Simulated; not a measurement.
# SmBi (Fm-3m): phonons and vibrational spectra, part 2 of 2

Aim: the vibrations of SmBi (Fm-3m), their spectra, and whether the structure is stable.

DFT LDA, scalar-relativistic, plane waves, PAW.

So far. Step 5 (The orders compared): The start carried on is the antiferromagnetic, q = (0.5, 0.5, 0.5) one. Step 7 (Relaxing to small forces for the phonons): The forces vanish by symmetry and the pressure is -0.001 GPa, within the tolerances set. The cell now holds 32.17 Å³/atom.

In doubt: a part-filled 4f shell, where there is one, can sit in one of many states, so energies may not be the lowest and differences between runs may mislead; derivatives with an open 4f shell can jump between states, which bears on forces and vibrations.

### Step 8. Zone-centre response

The zone centre is the only wavevector solved here; it holds the modes that light can see, as far as symmetry allows. No field response is asked, since the mesh shows no gap.

input.yaml

```yaml
crystal:
  lattice:
    - [3.1809491519, 0.0, -3.1809491519]
    - [3.1809491519, -3.1809491519, 0.0]
    - [-3.1784525458, -3.1784525458, -6.3594016976]
  atoms:
    - { symbol: Sm, position: [0.0, 0.5, 0.5], spin: -6.13 }
    - { symbol: Sm, position: [0.0, 0.0, 0.0], spin: 6.13 }
    - { symbol: Bi, position: [0.5, 0.25, 0.75] }
    - { symbol: Bi, position: [0.5, 0.75, 0.25] }
kpoints:
  mp_grid: { grid: [12, 12, 12] }
hamiltonian:
  xc: lda
scf:
  occupations: { method: gaussian, width: 0.15 }
output:
  eigenvalues: true
  populations: true
magnetization:
  spin_polarized: true
phonons:
  method: dfpt
```

Started as:

```console
> dft run input.yaml --threads 8 --pin off --max-ram 14336MiB --backend cpu --events-out ev --progress --plain --runs-dir out
```

Numbers of over 12 decimals in the logs are rounded to 6 here.

The log of the run:

```text
[...]
Crystal: 4 atoms, lattice volume = 128.669 Å³
Basis set: ecut = 420 eV, 2503 PW (Γ), exchange–correlation on 108×108×108 points (8 copies of the dense FFT grid, shifted against one another)
Bands: 45, of which v1, the nominal top of the filled ones, is band 31 counted from 1 (30 counted from 0)
Symmetry: 12 space group operations
[...]
k-points: 189 of 1728
[...]
Starting moments: Σ|m| = 12.26 μB on 2 of 4 sites
[...]
SCF 1 converged in 12 iterations: F = -40271.878073 eV  dr2 = 9.14e-9
[...]
a single point of the input's cell can leave the moments in the input for a lower state (scf.lower_state_search): this run first made a single point of its cell. This run's own SCFs start from the density of the state that the single point found, with the moments in the input. The single point stayed on the moments in the input.
k-points: 476 of 1728 (irreducible under 2 space group operations, time reversal used)
[...]
Stability of the state it starts from, as read at its close in the collinear treatment: not read negative (Ritz values of 1 − χ₀K, real part plus size of imaginary part, from 0.56 to 0.81, by its mixing steps under the symmetry group of the SCF that read it); its run was given moments
[...]
SCF iter   1: F=—  HF=-40271.878075 eV  |F-HF|=—  |Δ(HF+E_count)|=         —  Δρ=1.96e-7 (↑1.96e-7 ↓1.96e-7)  dr2=1.52e-10  dr2_m=1.67e-11  M=0.000 μB ∫|m|=11.634 μB  β_m=0.65  ethr=1.00e-8  ⟨swp⟩=4.1  Hψ=159165  notcnv=0
eigensolver tolerance schedule: the retry pair's looser diagonalisation over-reported the residual by 40820.36 of it (diagonalisation noise at 0.15 of the residual, at the tolerance the schedule requests for it); recorded, not acted on — ethr = c·dr2/N_el stays at c = 1.0e-1
[...]
SCF iter   2: F=—  HF=-40271.878073 eV  |F-HF|=—  |Δ(HF+E_count)|=   2.16e-6  Δρ=3.44e-7 (↑3.44e-7 ↓3.44e-7)  dr2=3.04e-10  dr2_m=5.28e-11  M=0.000 μB ∫|m|=11.634 μB  β_m=0.30  ethr=1.00e-12  ⟨swp⟩=3.9  Hψ=55456  notcnv=0
[...]
SCF iter   6: F=-40271.878073 eV  HF=-40271.878073 eV  |F-HF|=1.46e-11  |Δ(HF+E_count)|=    0.00e0  Δρ=1.24e-8 (↑1.24e-8 ↓1.24e-8)  dr2=1.03e-12  dr2_m=5.68e-14  M=0.000 μB ∫|m|=11.634 μB  ethr=1.00e-12  ⟨swp⟩=4.6  Hψ=95222  notcnv=0
SCF 2 converged in 6 iterations: F = -40271.878073 eV  dr2 = 1.03e-12
DFPT response loops at Γ: preconditioner auto → Kerker (q_TF=auto, 2.416 Å⁻¹) (partly filled bands, converged f_vac=0.000); β = 1.00, the filter's whole step (`scf.mixing.beta` (0.30) is not read by the response loops under this deck's `scf.mixing.preconditioner`; to damp them name `kerker` or `kerker_dos`, under which they read `scf.mixing.beta`, and type it under 1.00, their step now; both keys bind the ground state too); Broyden in place of MSR1
the response loops of the zone centre start from zero, take more passes and end by a threshold: the memory limit or budget leaves too little room for the subspace of the ground state's own states beside the solves, or none could be made (phonons.method)
SCF converged after 6 iterations
Magnetization: 0.0000 μB (31.0000 up, 31.0000 down)
Absolute magnetization: 11.6376 μB (∫|ρ↑−ρ↓|, with the PAW one-centre terms)
[...]
Per-site moments (μB) at R_I (Å): [(-5.569501, 1.311884), (5.569501, 1.311884), (7.657767500697163e-16, 1.311884), (-6.668888228276895e-16, 1.311884)]
Free energy (F): -40271.878073 eV
[...]
Internal energy: -40271.588117 eV  (E = F + TS)
E sigma→0 (E₀):  -40271.733095 eV
Entropy (-TS):   -0.289956 eV (-72.489 meV/atom)
Fermi energy:    10.654559 eV
[...]
--- Band table (eV; the first three rows and the last of 952) ---
  k-point 0 ↑: bands = [... 27 lower, 10.5165, 10.5165, 10.5496, 12.0558, 12.0881, 12.0881, 12.7243, 12.7243, ... 10 higher]
  k-point 1 ↑: bands = [... 27 lower, 10.5162, 10.5162, 10.5497, 11.8216, 11.9754, 11.9754, 12.7650, 12.7650, ... 10 higher]
  k-point 2 ↑: bands = [... 27 lower, 10.5154, 10.5154, 10.5497, 11.3863, 11.7276, 11.7276, 12.8333, 12.8463, ... 10 higher]
  k-point 475 ↓: bands = [... 27 lower, 10.4845, 10.5088, 10.5198, 10.5570, 11.1014, 11.1017, 11.1280, 13.7946, ... 10 higher]
--- Phonons (Γ-DFPT): 3 representative perturbations + reference, on 476 of 1728 k-points (Σ response iterations 44) ---
  k mesh reduced under 2 symmetry operations, with k and −k counted as one. Each operation leaves every solved perturbation unchanged. A smaller set is not used because it would not reduce the number of displacements times k-points to solve
  ASR residual: 1.470e-4 → 0.000e0 eV/Å²; symmetrization residual: 1.614e-4 eV/Å²
  ASR residual per site (eV/Å²): 4.30e-5 5.79e-5 1.47e-4 1.47e-4
  Γ frequencies (cm⁻¹): 0.00 0.00 0.00 76.32 76.32 78.54 95.34 95.34 111.92 117.24 118.53 118.53
  non-analytic LO–TO correction: not included (Born effective charges unavailable; polar crystals: no LO–TO splitting at Γ)
--- Löwdin populations: 4 sites ---
  site symbol       q [e]    m [muB]
     0     Sm     15.9955    -5.7904
     1     Sm     15.9955     5.7904
     2     Bi     14.9725    -0.0000
     3     Bi     14.9725    -0.0000
  spilling = 0.001034 (of n_electrons = 62.000000)
```

Elapsed: 11 min, on 8 threads of Arm Neoverse V2, shared host; peak memory 11 GiB.

This step gave:

| Quantity | Value |
| --- | --- |
| site moments | -5.570, 5.570, 7.66e-16, -6.67e-16 μB |
| sum-rule residual before enforcement | 1.47e-4 eV/Å² |
| highest optical mode at the zone centre (no LO-TO term) | 118.5 cm⁻¹ |
| lowest optical zone-centre mode | 76.32 cm⁻¹ |

Patterns of degenerate modes are one choice out of their space. Modes at Γ, with each element's share of the kinetic energy:

| mode | frequency (cm⁻¹) | Sm % | Bi % |
| --- | --- | --- | --- |
| 1 | 0.0 | 42 | 58 |
| 2 | 0.0 | 42 | 58 |
| 3 | 0.0 | 42 | 58 |
| 4 | 76.3 | 0 | 100 |
| 5 | 76.3 | 0 | 100 |
| 6 | 78.5 | 0 | 100 |
| 7 | 95.3 | 100 | 0 |
| 8 | 95.3 | 100 | 0 |
| 9 | 111.9 | 100 | 0 |
| 10 | 117.2 | 58 | 42 |
| 11 | 118.5 | 58 | 42 |
| 12 | 118.5 | 58 | 42 |

Displacements in mode 4 (76.3 cm⁻¹), the largest set to 1:
```
Sm1  0.00  0.00  0.00
Sm2  0.00  0.00  0.00
Bi3  0.07  0.93 -1.00
Bi4 -0.07 -0.93  1.00
```

Displacements in mode 11 (118.5 cm⁻¹), the largest set to 1:
```
Sm1  0.00 -1.00  1.00
Sm2  0.00 -1.00  1.00
Bi3  0.00  0.72 -0.72
Bi4  0.00  0.72 -0.72
```

Before it was imposed, the acoustic sum rule was missed by 1.5e-4 eV/Å². Small misses are needed for a sound result but don't prove that mesh and cutoff are converged. The lowest optical mode is real, 76.3 cm⁻¹.

### Step 9. Results

* space group after relaxation (within 0.01 Å): Fm-3m
* volume per atom: 32.2 Å³
* electronic character: no gap on this mesh
* highest optical mode at the zone centre (no LO-TO term): 119 cm⁻¹
* lowest optical zone-centre mode: 76.3 cm⁻¹
* imaginary modes at Γ (the only wavevector solved): none
* net magnetic moment of the cell as run: 0 μB

What this shows: No mode at the zone centre of the cell as run is imaginary. The optical modes at Γ span 76 to 119 cm⁻¹. No dispersion was computed. The magnetic order is imposed (antiferromagnetic, q = (0.5, 0.5, 0.5), in the reciprocal basis of the primitive cell) and the runs use its cell of 4 atoms, a multiple of the chemical cell, so that Γ here also holds zone-boundary modes of the chemical cell; it can lower the symmetry of the database entry. The magnetic state is the one that the run reached from its starting moments; a lower one was not ruled out. With no gap, or one that is small against the smearing, the frequencies hang on the k mesh and the smearing, most of all near Kohn anomalies. The 4f shell is treated without a U, so valence and screening may be off. Spin-orbit coupling is left out, which can matter for the heavy elements here. These are harmonic frequencies at zero temperature: anharmonic shifts, linewidths and thermal expansion are left out.

[Logs are printed without paths, hosts, clocks, repeated set-up lines and the standing remarks that a program may print on its own settings, such as how far it seeks lower states.]

[Hosts, paths, dates, database ids (printed as entryN), source tags and the programs' standing remarks are cut or masked in the printed files.]
